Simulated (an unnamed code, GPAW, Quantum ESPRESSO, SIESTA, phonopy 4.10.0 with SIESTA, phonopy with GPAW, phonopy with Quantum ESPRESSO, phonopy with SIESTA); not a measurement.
# SnTe (Fm-3m): modes at Γ in several programs, part 3 of 3

Aim: the zone-centre modes of SnTe (Fm-3m) from the forces on displaced atoms, in more than one program.

unnamed code; DFT PBEsol, scalar-relativistic, plane waves, PAW (first level; the others are named where they enter).

So far, highest optical zone-centre mode (no LO-TO term) (cm⁻¹): step 5 (reference phonons by linear response, PBEsol) 19.9; step 7 (force constants by phonopy, Quantum ESPRESSO PBEsol) 28.3; step 10 (force constants by phonopy, GPAW LDA) -29.0.

The database entry behind the starting cell differs from later determinations by our own check (about 0.3 % short), so it need not match the best structure at ambient conditions.

**13. Force constants by phonopy, SIESTA PBEsol DZP**

Level of this step: DFT PBEsol, numerical atomic orbitals (DZP), PseudoDojo norm-conserving pseudopotentials converted to PSML (phonopy 4.10.0 with SIESTA).

Input file phonons.py:

```python
import numpy as np
import phonopy

ph = phonopy.load('phonopy_disp.yaml', produce_fc=False, is_nac=False)
f = np.load('forces.npy')
ph.forces = f - f.mean(axis=1, keepdims=True)
ph.produce_force_constants()
ph.symmetrize_force_constants()
ph.run_qpoints([[0, 0, 0]])
print('THz', np.round(ph.qpoints.frequencies[0], 3))
ph.set_irreps([0, 0, 0], degeneracy_tolerance=0.05)
ph.show_irreps()
```

Run with:

```
python phonons.py
```

The log of the run:

```text
THz [0.   0.   0.   2.15 2.15 2.15]

-------------------------------
  Irreducible representations
-------------------------------
q-point: [0. 0. 0.]
Point group: m-3m
Point group at q-point: m-3m

Original rotation matrices:

     1         2         3         4         5         6
 --------  --------  --------  --------  --------  --------
  1  0  0  -1  0  0   1  1  1  -1 -1 -1   0  1  0   0 -1  0
  0  1  0   0 -1  0   0  0 -1   0  0  1   1  0  0  -1  0  0
  0  0  1   0  0 -1  -1  0  0   1  0  0  -1 -1 -1   1  1  1

     7         8         9        10        11        12
 --------  --------  --------  --------  --------  --------
[...]
13        14        15        16        17        18
 --------  --------  --------  --------  --------  --------
[...]
37        38        39        40        41        42
[...]
43        44        45        46        47        48
[...]
Transformation matrix:

-0.500  0.000 -0.500
 0.000  0.500  0.500
 0.500  0.500  0.000

Rotation matrices after transformation matrix:

[...]
C4        S4       C4^2       sgh       C2        sgd
[...]
C4^2       sgh       C2        sgd       C3        S6
[...]
C2        sgd       C3        S6        C4        S4
[...]
C3        S6        C2        sgd       C3        S6
[...]
C4        S4        C3        S6        C4        S4
[...]
C3        S6        C2        sgd       C3        S6
 --------  --------  --------  --------  --------  --------
[...]
C2        sgd       C3        S6        C4        S4
 --------  --------  --------  --------  --------  --------
[...]
0  0 -1   0  0  1   0  0 -1   0  0  1   0  0 -1   0  0  1
  0 -1  0   0  1  0  -1  0  0   1  0  0   0  1  0   0 -1  0

Character table:

  1 (  -0.000): T1u
    ( 3,   0.0) ( 3, 180.0) ( 1,   0.0) ( 1, 180.0) ( 1, 180.0) ( 1,   0.0)
    ( 1,   0.0) ( 1, 180.0) ( 1, 180.0) ( 1,   0.0) ( 1, 180.0) ( 1,   0.0)
    ( 1, 180.0) ( 1,   0.0) ( 1, 180.0) ( 1,   0.0) ( 0,   0.0) ( 0,   0.0)
[...]
4 (   2.150): T1u
[...]
( 0,   0.0) ( 0,   0.0) ( 1, 180.0) ( 1,   0.0) ( 0,   0.0) ( 0,   0.0)
    ( 1, 180.0) ( 1,   0.0) ( 0,   0.0) ( 0,   0.0) ( 1,   0.0) ( 1, 180.0)
```

Numbers from this step:

```yaml
highest_optical_zone_centre_mode_no_lo_to_term: 71.72 cm⁻¹
lowest_optical_zone_centre_mode: 71.72 cm⁻¹
```

No LO-TO term; unit eigenvectors of the mass-weighted matrix. Modes at Γ, with each element's share of the kinetic energy:

```
mode  frequency (cm⁻¹)  symmetry  Sn %  Te %
   1               0.0       T1u    48    52
   2               0.0       T1u    48    52
   3               0.0       T1u    48    52
   4              71.7       T1u    52    48
   5              71.7       T1u    52    48
   6              71.7       T1u    52    48
```

The highest optical mode goes from 20 cm⁻¹ in the first level to 72 cm⁻¹ in the same cell.

**14. The two compared: unnamed-code PBEsol and SIESTA PBEsol DZP**

Worked out from the results:

| Item | Value |
| --- | --- |
| root-mean-square difference | 51.9 cm⁻¹ |
| largest difference | 51.9 cm⁻¹ |

Optical modes, paired by symmetry label. Frequencies side by side, by row:

| q (reciprocal lattice) | mode | unnamed-code PBEsol (cm⁻¹) | SIESTA PBEsol DZP (cm⁻¹) |
| --- | --- | --- | --- |
| 0 0 0 | 4 | 19.8 | 71.7 |
| 0 0 0 | 5 | 19.8 | 71.7 |
| 0 0 0 | 6 | 19.8 | 71.7 |

The largest difference on the solved modes is 51.9 cm⁻¹, 261 % of the first level's highest frequency, on a mode that goes from 20 to 72 cm⁻¹. With one functional a miss of this size is no scatter between programs: it points to the atomic-orbital basis or the pseudopotentials of the second run.

**15. All levels side by side**

Results are set side by side.

Optical modes at the zone centre, no LO-TO term. Levels:

```
                                level  volume (Å³/atom)  highest (cm⁻¹)  median (cm⁻¹)  lowest optical (cm⁻¹)  imaginary modes  CPU time (s)
                       unnamed PBEsol             31.08            19.9           19.9                   19.9                0          37.9
Quantum ESPRESSO PBEsol PseudoDojo 68             31.08            28.3           28.3                   28.3                0             –
                         GPAW LDA 400             31.08             -29            -29                    -29                3             –
                    SIESTA PBEsol DZP             31.08            71.7           71.7                   71.7                0             –
```

The highest mode spans -29.0 to 71.7 cm⁻¹ over the rows.

**16. What came out**

| Property | Result |
| --- | --- |
| space group after relaxation | Fm-3m |
| volume per atom | 31.1 Å³ |
| gap on the k-mesh | 0.160 eV |
| highest and lowest optical mode, unnamed-code PBEsol | 20 and 20 cm⁻¹ |
| highest and lowest optical mode, Quantum ESPRESSO PBEsol PseudoDojo 68 | 28 and 28 cm⁻¹ |
| highest and lowest optical mode, GPAW LDA 400 | -29 and -29 cm⁻¹ |
| highest and lowest optical mode, SIESTA PBEsol DZP | 72 and 72 cm⁻¹ |
| highest optical zone-centre mode (no LO-TO term) (first level) | 19.9 cm⁻¹ |

With unnamed-code PBEsol the optical modes of SnTe at the zone centre lie at 20 cm⁻¹, so it is stable at Γ. Without the LO-TO term the highest polar mode is the transverse one. In the first level's cell, Quantum ESPRESSO PBEsol PseudoDojo 68 misses unnamed-code PBEsol by 43 %, and SIESTA PBEsol DZP, the farthest, misses it by 261 % of its highest frequency (root mean square). Of the further levels Quantum ESPRESSO PBEsol PseudoDojo 68 and SIESTA PBEsol DZP stand closest, 219 % apart by the same measure. Imaginary modes count as negative numbers here; near zero a small change of the force constants moves a frequency far, so these shares overstate differences in soft modes and another measure could rank the levels otherwise. Only GPAW LDA 400 has imaginary modes at the zone centre. These are harmonic frequencies at zero temperature: anharmonic shifts and linewidths and thermal expansion are left out. Spin-orbit coupling is left out, which can matter for the heavy elements here. The electrons are smeared by 0.1 eV in the forces, which acts like an electron temperature; in a metal or semimetal, modes can move by several per cent with it and with the k mesh.

Measured cost of this study's runs, whether or not they are used above (PBEsol, SnTe, 2 atoms), all on 2 threads of Arm Neoverse N1, shared host:

| program | run | k-mesh | cutoff | basis | supercell | runs | wall time |
| --- | --- | --- | --- | --- | --- | --- | --- |
| unnamed code | SCF | 6×6×6 | 420 eV | – | – | 1 | 1.4 s |
| unnamed code | cell relaxation | 8×8×8 | 420 eV | – | – | 2 | 5.1 to 9.5 s each |
| unnamed code | DFPT phonons | 8×8×8 | 420 eV | – | – | 1 | 20 s |

[Host names and launcher messages were left out of these logs when they were recorded.]

[Logs are printed without paths, hosts, clocks, repeated set-up lines and the standing remarks that a program may print on its own settings, such as how far it seeks lower states.]

[Hosts, paths, dates, database ids (printed as entryN), source tags and the programs' standing remarks are cut or masked in the printed files.]

[This study's Quantum ESPRESSO runs used version 7.5.]
